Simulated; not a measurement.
# MnBr2 (model structure) sheet: optical absorption

Aim: how much light one layer of MnBr2 (model structure) absorbs, and at which energies. The structure is a model built here, which may or may not match a known phase.

Main program and level: unnamed code; DFT, PBE+U, plane-wave PAW, default files, scalar-relativistic, independent-particle optical response without local fields.

**1. The structure**

The cell holds 3 atoms: 2 Br and 1 Mn. Cell: a = 3.819 Å, b = 3.819 Å, c = 30.061 Å, α = 90.0°, β = 90.0°, γ = 120.0°. All I replaced by Br in a single layer of MnI2. Vacuum lies along c. The height across the vacuum is the one that the program set for its solve, not the one typed.

**2. Relaxation**

The structure was built or cut out here, so it is relaxed before any spectrum is computed.

This step: DFT, PBE+U, plane-wave PAW, default files, scalar-relativistic, relaxation.

input.yaml

```yaml
crystal:
  lattice:
    - [3.81882014, 0.0, 0.0]
    - [-1.90941007, 3.30719526, 0.0]
    - [0.0, 0.0, 19.41]
  atoms:
    - { symbol: Br, position: [0.0, 0.0, 0.58063707] }
    - { symbol: Br, position: [0.66666667, 0.33333333, 0.41936293] }
    - { symbol: Mn, position: [0.33333333, 0.66666667, 0.5], spin: 4.0 }
  periodic: [true, true, false]
magnetization:
  spin_polarized: true
kpoints:
  mp_grid: { grid: [8, 8, 1] }
scf:
  occupations: { method: fermi_dirac, width: 0.05 }
hamiltonian:
  xc: pbe
  pseudopotentials: { kind: paw }
  hubbard: [{ species: Mn, l: d, u_eff: 3.9 }]
output:
  forces: true
  stress: true
relax:
  f_tol: 0.02
  max_steps: 50
  cell: {}
```

Command:

```bash
> dft run input.yaml --threads 4 --pin off --max-ram 8192MiB --backend cpu --events-out ev --progress --plain --runs-dir out
```

Numbers of over 12 decimals in the logs are rounded to 6 here.

Output:

```text
Warning: crystal.periodic: the lattice vector that does not repeat stood 0.000° off the slab's normal, 19.410 Å along it as the deck builds it. The run solves the slab on a vector along the normal, 30.061 Å long, with every atom where it was (on the deck's vector they left 16.28 Å outside them, and the widest stretch free of ions among them is 1.57 Å). A fractional position that the run reports is one of the run's ce [...]
crystal.periodic: the lattice vector that does not repeat stood 0.000° off the slab's normal, 19.410 Å along it as the deck builds it. The run solves the slab on a vector along the normal, 30.061 Å long, with every atom where it was (on the deck's vector they left 16.28 Å outside them, and the widest stretch free of ions among them is 1.57 Å). A fractional position that the run reports is one of the run's cell, which [...]
Br: projections on atomic orbitals take those of the free atom [Ar 3d10] 4s2 4p5, of charge +0.00 (hamiltonian.pseudopotentials.projection_atoms); the dataset's partial waves leave at most 2.8e-6 of an orbital's norm unspanned inside its sphere
Mn: projections on atomic orbitals take those of the free atom [Ne] 3s2 3p6 3d5 4s2, of charge +0.00 (hamiltonian.pseudopotentials.projection_atoms); the dataset's partial waves leave at most 9.0e-7 of an orbital's norm unspanned inside its sphere
Engine: dft, x86_64-unknown-linux-gnu
Pseudopotentials: kind: paw
Pseudopotential: Br, paw, valence charge 7, recommended cutoff 420 eV (normal), Br.paw
Pseudopotential: Mn, paw, valence charge 15, recommended cutoff 420 eV (normal), Mn.paw
Functional definition: PBE
  parameter kappa = 0.804
  parameter beta = 0.066725
  exchange = pbe_x(kappa = kappa, mu = beta*pi^2/3)
  correlation = pbe_c(beta = beta)
Crystal: 3 atoms, lattice volume = 379.654 Å³
Basis set: ecut = 420 eV, 7445 PW (Γ), exchange–correlation on 54×54×432 points (8 copies of the dense FFT grid, shifted against one another)
Bands: 21, of which v1, the nominal top of the filled ones, is band 15 counted from 1 (14 counted from 0)
Symmetry: 12 space group operations
Space group: P-3m1 (ITA 164), of the structure as read, at distance tolerance 7.2e-5 Å
Magnetic group: BNS 164.85 (UNI 1315), of the structure as read, at distance tolerance 7.2e-5 Å
k-points: 10 of 64
Non-local potential: Br, projectors of the file, l = 0: 2, l = 1: 2, l = 2: 2
Non-local potential: Mn, projectors of the file, l = 0: 3, l = 1: 2, l = 2: 3, l = 3: 1
PAW form: soft (Blöchl's): semilocal exchange-correlation on the pseudo side does not see the compensation charge
PAW one-centre angular grid: Br, 110 points (default); XC on 64 Gauss nodes
PAW one-centre angular grid: Mn, 590 points (default); XC on 64 Gauss nodes
Initial density: superposition of atomic densities (neutral atoms: chi_scale 0, normalization atom)
Starting moments: Σ|m| = 4 μB on 1 of 3 sites
Initial wavefunctions: pseudopotential atomic-orbital guess
Functional: x = pbe(κ = 0.804, μ = 0.219515), c = pbe(β = 0.066725)
iter 1 solved again at ethr=1.74e-3 eV; its pass at ethr=3.10e-3 eV (dr2=5.05e-1 eV) is discarded
SCF iter   1: F=—  HF=-9466.712350 eV  |F-HF|=—  |Δ(HF+E_count)|=         —  Δρ=2.28e-2 (↑2.28e-2 ↓1.58e-2)  dr2=4.85e-1  dr2_m=1.21e0  M=5.000 μB ∫|m|=5.001 μB  β_m=1.00  ethr=1.74e-3  ⟨swp⟩=1.0  Hψ=4207  notcnv=0
preconditioner: auto → none  [insulator: Δε(μ)=2.681 eV  Ē_g=10.310 eV  σ=0.050 eV  W_gap=1.00  n_scr=16 (ndim 8)  ℏωp=8.7 eV  f_vac=0.765  D(μ)=0.00/eV (n_scr^D=0)  ε∞_Penn≈1.7]
SCF iter   2: F=—  HF=-9466.698655 eV  |F-HF|=—  |Δ(HF+E_count)|=   1.37e-2  Δρ=3.41e-3 (↑3.41e-3 ↓3.29e-3)  dr2=1.35e-1  dr2_m=1.00e-3  M=5.000 μB ∫|m|=5.001 μB  β_m=1.00  ethr=1.67e-3  ⟨swp⟩=3.2  Hψ=826  notcnv=0
SCF iter   3: F=—  HF=-9466.836550 eV  |F-HF|=—  |Δ(HF+E_count)|=   1.38e-1  Δρ=1.19e-3 (↑1.15e-3 ↓1.19e-3)  dr2=1.15e-2  dr2_m=3.99e-5  M=5.000 μB ∫|m|=5.001 μB  β_m=1.00  ethr=4.66e-4  ⟨swp⟩=3.8  Hψ=1078  notcnv=0
SCF iter   4: F=—  HF=-9466.912300 eV  |F-HF|=—  |Δ(HF+E_count)|=   7.58e-2  Δρ=4.16e-4 (↑4.13e-4 ↓4.16e-4)  dr2=1.47e-3  dr2_m=1.24e-4  M=5.000 μB ∫|m|=5.001 μB  β_m=1.00  ethr=3.96e-5  ⟨swp⟩=2.6  Hψ=780  notcnv=0
SCF iter   5: F=—  HF=-9466.947556 eV  |F-HF|=—  |Δ(HF+E_count)|=   3.53e-2  Δρ=2.94e-4 (↑2.94e-4 ↓1.65e-4)  dr2=1.87e-4  dr2_m=1.33e-4  M=5.000 μB ∫|m|=5.001 μB  β_m=1.00  ethr=5.07e-6  ⟨swp⟩=2.4  Hψ=803  notcnv=0
SCF iter   6: F=—  HF=-9466.965521 eV  |F-HF|=—  |Δ(HF+E_count)|=   1.80e-2  Δρ=1.30e-4 (↑1.30e-4 ↓8.95e-5)  dr2=1.68e-5  dr2_m=3.56e-5  M=5.000 μB ∫|m|=5.001 μB  β_m=1.00  ethr=6.45e-7  ⟨swp⟩=2.9  Hψ=870  notcnv=0
SCF iter   7: F=—  HF=-9466.975064 eV  |F-HF|=—  |Δ(HF+E_count)|=   9.54e-3  Δρ=9.34e-5 (↑9.34e-5 ↓6.55e-5)  dr2=8.08e-6  dr2_m=1.89e-5  M=5.000 μB ∫|m|=5.001 μB  β_m=0.30  ethr=5.79e-8  ⟨swp⟩=2.8  Hψ=856  notcnv=0
Mixer restart at iter 7: flushing history
spin-set hold released at iteration 7 (site moments contracting): the magnetisation degrees of freedom join the quasi-Newton model from the next iteration; the mixer history was flushed
SCF iter   8: F=—  HF=-9466.980171 eV  |F-HF|=—  |Δ(HF+E_count)|=   5.11e-3  Δρ=1.22e-4 (↑1.22e-4 ↓9.05e-5)  dr2=8.23e-6  dr2_m=3.72e-5  M=5.000 μB ∫|m|=5.001 μB  β_m=0.65  ethr=2.79e-8  ⟨swp⟩=2.6  Hψ=793  notcnv=0
SCF iter   9: F=—  HF=-9466.985343 eV  |F-HF|=—  |Δ(HF+E_count)|=   5.17e-3  Δρ=6.83e-5 (↑4.67e-5 ↓6.83e-5)  dr2=3.26e-6  dr2_m=1.11e-5  M=5.000 μB ∫|m|=5.001 μB  β_m=0.76  ethr=2.79e-8  ⟨swp⟩=3.1  Hψ=1093  notcnv=0
SCF iter  10: F=—  HF=-9466.985349 eV  |F-HF|=—  |Δ(HF+E_count)|=   6.04e-6  Δρ=3.27e-5 (↑3.27e-5 ↓1.35e-5)  dr2=5.38e-6  dr2_m=1.48e-6  M=5.000 μB ∫|m|=5.001 μB  β_m=0.70  ethr=1.13e-8  ⟨swp⟩=2.6  Hψ=853  notcnv=0
SCF iter  11: F=—  HF=-9466.985347 eV  |F-HF|=—  |Δ(HF+E_count)|=   1.26e-6  Δρ=5.23e-6 (↑5.19e-6 ↓5.23e-6)  dr2=1.42e-6  dr2_m=3.21e-8  M=5.000 μB ∫|m|=5.001 μB  β_m=0.58  ethr=1.13e-8  ⟨swp⟩=2.5  Hψ=755  notcnv=0
SCF iter  12: F=—  HF=-9466.985347 eV  |F-HF|=—  |Δ(HF+E_count)|=   2.89e-7  Δρ=4.86e-6 (↑4.86e-6 ↓3.32e-6)  dr2=2.07e-7  dr2_m=5.44e-9  M=5.000 μB ∫|m|=5.001 μB  β_m=0.45  ethr=4.91e-9  ⟨swp⟩=2.8  Hψ=626  notcnv=0
SCF iter  13: F=-9466.985347 eV  HF=-9466.985347 eV  |F-HF|=6.39e-9  |Δ(HF+E_count)|=   6.50e-8  Δρ=1.05e-6 (↑1.05e-6 ↓8.12e-7)  dr2=7.96e-9  dr2_m=7.82e-10  M=5.000 μB ∫|m|=5.001 μB  ethr=3.45e-10  ⟨swp⟩=5.2  Hψ=1432  notcnv=0
SCF 1 converged in 13 iterations: F = -9466.985347 eV  dr2 = 7.96e-9
[...]
E_hartree    = 18457.941584
  E_xc         = -638.007686
  E_vxc        = -346.327766  (∫ρ·V_xc dr)
  E_hubbard    = 0.442031  (on-site DFT+U / exact-exchange correction)
  E_vhub       = -9.313494  (the Hubbard potential's part of the band-sum identity)
  E_paw        = -5801.247507  (= ΣΔE_a)
  E_vpaw       = -333.576774  (= ΣTr[D̂ρ^β])
  E_aug_tail   = -0.000010  (compensation charges beyond the density's cutoff)
  E_ewald      = 15476.560088
  E_smearing   = -0.000000  (= −TS)
  E_closure    = 0.000000  (closes the sum)
  Σ components = -9467.021048   (vs F -9467.021048, Δ=0.00e0)
--- Forces (eV/Å), atoms counted from 1 ---
  atom   1  Br    -0.00000000    -0.00000000     0.00285404
  atom   2  Br     0.00000000     0.00000000    -0.00285404
  atom   3  Mn    -0.00000000     0.00000000     0.00000000
  max |Σ_I F_I| component: 1.85e-17 eV/Å
--- 2D stress c σ (N/m, compression-positive) ---
        0.007483       0.000000      -0.000000
        0.000000       0.007483       0.000000
       -0.000000       0.000000       0.000000
  P = ½ c Tr σ = 0.0075 N/m
Occupation matrices written to <dir>
--- The result so far, ahead of a search for a lower minimum behind the relaxation; the run's own can be another ---
--- Relaxed structure (5 steps of the walk, 4 accepted, 1 SCFs on fresh bases) ---
  F+E_penalty+E_count = -9467.02104780 eV   max|allowed force component| = 2.854e-3 eV/Å   (the final SCF, on the basis selected at the relaxed cell)
  cell:  # Å, volume = 404.7150 Å³
    - [3.942848, 0, 0]
    - [-1.971424, 3.414607, 0]
    - [0, 0, 30.0606621148]
  atoms:
    - { symbol: Br, position: [8.497572550346903e-19, 0, 0.373456] }
    - { symbol: Br, position: [0.666667, 0.333333, 0.272239] }
    - { symbol: Mn, position: [0.333333, 0.666667, 0.322847] }
--- Search for a lower minimum behind the relaxation: the rows below count on from the relaxation's ---
iter 1 solved again at ethr=1.94e-3 eV; its pass at ethr=3.10e-3 eV (dr2=5.64e-1 eV) is discarded
SCF iter   1: F=—  HF=-9466.431330 eV  |F-HF|=—  |Δ(HF+E_count)|=         —  Δρ=2.03e-2 (↑2.03e-2 ↓1.46e-2)  dr2=5.42e-1  dr2_m=1.03e0  M=5.000 μB ∫|m|=5.000 μB  β_m=1.00  ethr=1.94e-3  ⟨swp⟩=1.0  Hψ=4047  notcnv=0
preconditioner: auto → none  [insulator: Δε(μ)=2.912 eV  Ē_g=10.161 eV  σ=0.050 eV  W_gap=1.00  n_scr=16 (ndim 8)  ℏωp=8.5 eV  f_vac=0.769  D(μ)=0.00/eV (n_scr^D=0)  ε∞_Penn≈1.7]
SCF iter   2: F=—  HF=-9466.385973 eV  |F-HF|=—  |Δ(HF+E_count)|=   4.54e-2  Δρ=3.48e-3 (↑2.98e-3 ↓3.48e-3)  dr2=1.46e-1  dr2_m=1.22e-3  M=5.000 μB ∫|m|=5.001 μB  β_m=1.00  ethr=1.87e-3  ⟨swp⟩=2.1  Hψ=721  notcnv=0
SCF iter   3: F=—  HF=-9466.713946 eV  |F-HF|=—  |Δ(HF+E_count)|=   3.28e-1  Δρ=1.33e-3 (↑1.21e-3 ↓1.33e-3)  dr2=1.55e-2  dr2_m=7.00e-5  M=5.000 μB ∫|m|=5.001 μB  β_m=1.00  ethr=5.03e-4  ⟨swp⟩=3.6  Hψ=1094  notcnv=0
SCF iter   4: F=—  HF=-9466.872879 eV  |F-HF|=—  |Δ(HF+E_count)|=   1.59e-1  Δρ=6.84e-4 (↑6.84e-4 ↓6.10e-4)  dr2=3.69e-3  dr2_m=1.29e-4  M=5.000 μB ∫|m|=5.001 μB  β_m=1.00  ethr=5.34e-5  ⟨swp⟩=2.3  Hψ=727  notcnv=0
SCF iter   5: F=—  HF=-9466.946207 eV  |F-HF|=—  |Δ(HF+E_count)|=   7.33e-2  Δρ=2.08e-4 (↑2.08e-4 ↓1.72e-4)  dr2=2.74e-4  dr2_m=4.25e-5  M=5.000 μB ∫|m|=5.001 μB  β_m=1.00  ethr=1.27e-5  ⟨swp⟩=2.2  Hψ=733  notcnv=0
SCF iter   6: F=—  HF=-9466.983129 eV  |F-HF|=—  |Δ(HF+E_count)|=   3.69e-2  Δρ=1.13e-4 (↑1.13e-4 ↓5.90e-5)  dr2=2.31e-5  dr2_m=2.19e-5  M=5.000 μB ∫|m|=5.001 μB  β_m=0.30  ethr=9.44e-7  ⟨swp⟩=3.1  Hψ=846  notcnv=0
Mixer restart at iter 6: flushing history
spin-set hold released at iteration 6 (site moments contracting): the magnetisation degrees of freedom join the quasi-Newton model from the next iteration; the mixer history was flushed
SCF iter   7: F=—  HF=-9467.002296 eV  |F-HF|=—  |Δ(HF+E_count)|=   1.92e-2  Δρ=1.26e-4 (↑1.26e-4 ↓8.20e-5)  dr2=1.43e-5  dr2_m=3.65e-5  M=5.000 μB ∫|m|=5.001 μB  β_m=0.65  ethr=7.95e-8  ⟨swp⟩=2.5  Hψ=807  notcnv=0
SCF iter   8: F=—  HF=-9467.021064 eV  |F-HF|=—  |Δ(HF+E_count)|=   1.88e-2  Δρ=8.74e-5 (↑8.74e-5 ↓4.55e-5)  dr2=7.85e-5  dr2_m=1.26e-5  M=5.000 μB ∫|m|=5.001 μB  β_m=0.64  ethr=4.94e-8  ⟨swp⟩=3.4  Hψ=1118  notcnv=0
SCF iter   9: F=—  HF=-9467.021062 eV  |F-HF|=—  |Δ(HF+E_count)|=   2.01e-6  Δρ=5.75e-5 (↑2.14e-5 ↓5.75e-5)  dr2=5.99e-5  dr2_m=1.90e-6  M=5.000 μB ∫|m|=5.001 μB  β_m=0.53  ethr=4.94e-8  ⟨swp⟩=3.2  Hψ=898  notcnv=0
SCF iter  10: F=—  HF=-9467.021047 eV  |F-HF|=—  |Δ(HF+E_count)|=   1.47e-5  Δρ=2.37e-5 (↑2.37e-5 ↓1.39e-5)  dr2=4.01e-7  dr2_m=1.29e-6  M=5.000 μB ∫|m|=5.001 μB  β_m=0.70  ethr=4.94e-8  ⟨swp⟩=3.0  Hψ=833  notcnv=0
SCF iter  11: F=—  HF=-9467.021048 eV  |F-HF|=—  |Δ(HF+E_count)|=   5.09e-7  Δρ=8.00e-6 (↑8.00e-6 ↓4.57e-6)  dr2=4.95e-7  dr2_m=1.56e-8  M=5.000 μB ∫|m|=5.001 μB  β_m=0.55  ethr=3.45e-10  ⟨swp⟩=3.9  Hψ=1153  notcnv=0
SCF iter  12: F=-9467.021048 eV  HF=-9467.021048 eV  |F-HF|=1.36e-10  |Δ(HF+E_count)|=   1.97e-7  Δρ=5.60e-7 (↑5.28e-7 ↓5.60e-7)  dr2=1.46e-9  dr2_m=7.75e-10  M=5.000 μB ∫|m|=5.001 μB  ethr=3.45e-10  ⟨swp⟩=1.5  Hψ=1227  notcnv=0
SCF 1 converged in 12 iterations: F = -9467.021048 eV  dr2 = 1.46e-9
a single-point calculation of the run's input, under the relaxation's own `scf.mixing.negative_modes` where the relaxation goes by `scf.lower_state_search: light` itself or types `scf.max_iter`, was made at the relaxed geometry, from the atoms, in 12 SCF iterations in all. It converged +0.0 meV from the relaxation's final energy, with moments (0.05, 0.05, 4.59 Bohr magnetons, atom by atom), which does not count as lower, and the relaxation's result stands. No further magnetic order was relaxed to its end, and one can end lower (see `relax.adjacent_minimum`).
SCF converged after 7 iterations
Magnetization: 5.0000 μB (17.0000 up, 12.0000 down)
Absolute magnetization: 5.0012 μB (∫|ρ↑−ρ↓|, with the PAW one-centre terms)
Spin contamination: 0.0099 ħ² per cell (⟨S²⟩ above its minimum at these occupations)
Per-site moments (μB) at R_I (Å): [(0.048412, 1.129409), (0.048412, 1.129409), (4.592341, 1.129409)]
Free energy (F): -9467.021048 eV
Harris-Foulkes:  -9467.021048 eV  (|F-HF|=1.06e-10)
Internal energy: -9467.021048 eV  (E = F + TS)
E sigma→0 (E₀):  -9467.021048 eV
Fermi energy:    -5.003250 eV
--- Per-component energies (eV) ---
  E_band       = -736.044266
  E_kinetic    = 561.887691
  E_local      = -37919.361649  (includes V_loc(G=0)·N_el)
  E_nonlocal   = 394.764410
  E_hartree    = 18457.941584
  E_xc         = -638.007686
  E_vxc        = -346.327766  (∫ρ·V_xc dr)
  E_hubbard    = 0.442031  (on-site DFT+U / exact-exchange correction)
  E_vhub       = -9.313494  (the Hubbard potential's part of the band-sum identity)
  E_paw        = -5801.247507  (= ΣΔE_a)
  E_vpaw       = -333.576774  (= ΣTr[D̂ρ^β])
  E_aug_tail   = -0.000010  (compensation charges beyond the density's cutoff)
  E_ewald      = 15476.560088
  E_smearing   = -0.000000  (= −TS)
  E_closure    = 0.000000  (closes the sum)
  Σ components = -9467.021048   (vs F -9467.021048, Δ=0.00e0)
--- Forces (eV/Å), atoms counted from 1 ---
  atom   1  Br    -0.00000000    -0.00000000     0.00285404
  atom   2  Br     0.00000000     0.00000000    -0.00285404
  atom   3  Mn    -0.00000000     0.00000000     0.00000000
  max |Σ_I F_I| component: 1.85e-17 eV/Å
--- 2D stress c σ (N/m, compression-positive) ---
        0.007483       0.000000      -0.000000
        0.000000       0.007483       0.000000
       -0.000000       0.000000       0.000000
  P = ½ c Tr σ = 0.0075 N/m
--- Relaxed structure (5 steps of the walk, 4 accepted, 1 SCFs on fresh bases) ---
  F+E_penalty+E_count = -9467.02104780 eV   max|allowed force component| = 2.854e-3 eV/Å   (the final SCF, on the basis selected at the relaxed cell)
  cell:  # Å, volume = 404.7150 Å³
    - [3.942848, 0, 0]
    - [-1.971424, 3.414607, 0]
    - [0, 0, 30.0606621148]
  atoms:
    - { symbol: Br, position: [8.497572550346903e-19, 0, 0.373456] }
    - { symbol: Br, position: [0.666667, 0.333333, 0.272239] }
    - { symbol: Mn, position: [0.333333, 0.666667, 0.322847] }
```

Run time: 32 s. Hardware: 4 threads of Intel Xeon Platinum 8259CL at 2.50GHz (Skylake/Cascade Lake), shared host; peak memory 0.85 GiB; 1.8 min of CPU time.

With the open boundary the program solves in a cell lengthened to 30.1 Å along the normal; volumes below are of that cell.

Step by step:

| step | energy less that of the first step (eV) | largest force component (eV/Å) | volume (Å³) |
| --- | --- | --- | --- |
| 1 | 0.0000 | 0.0585 | 379.65 |
| 2 | -0.0281 | 0.0083 | 393.11 |
| 3 | -0.0342 | 0.0631 | 404.39 |
| 4 | -0.0247 | 0.2190 | 408.67 |
| 5 | -0.0350 | 0.0029 | 404.72 |
| 6* | -0.0357 | 0.0029 | 404.72 |
| 6* | -0.0357 | 0.0029 | 404.72 |

Relaxation steps marked * repeat the geometry before them on a plane-wave basis chosen anew for their cell, so energy and pressure can jump there. Relaxation step 4 was tried and not accepted.

The run keeps the 12 symmetry operations that it works with, so distortions that break them were not tested.

| cell as run | before | after | change |
| --- | --- | --- | --- |
| a (Å) | 3.819 | 3.943 | +3.2 % |
| b (Å) | 3.819 | 3.943 | +3.2 % |

The atoms that moved most (Å, along periodic axes as changes of fractional coordinates times the final cell, across vacuum about the mean position):

| atom | dx | dy | dz | length |
| --- | --- | --- | --- | --- |
| Br1 | 0.000 | 0.000 | -0.044 | 0.044 |
| Br2 | 0.000 | 0.000 | 0.044 | 0.044 |

The relaxed structure:

```
Br Mn
1.0
     3.94285    0.00000    0.00000
    -1.97142    3.41461    0.00000
     0.00000    0.00000   30.06066
Br Mn
2 1
Direct
  0.00000 0.00000 0.37346
  0.66667 0.33333 0.27224
  0.33333 0.66667 0.32285
```

The relaxation ends with a largest force component of 0.0029 eV/Å.

(Continued in part 2 of 2.)

[Logs are printed without paths, hosts, clocks, repeated set-up lines and the standing remarks that a program may print on its own settings, such as how far it seeks lower states.]

[Hosts, paths, dates, database ids (printed as entryN), source tags and the programs' standing remarks are cut or masked in the printed files.]
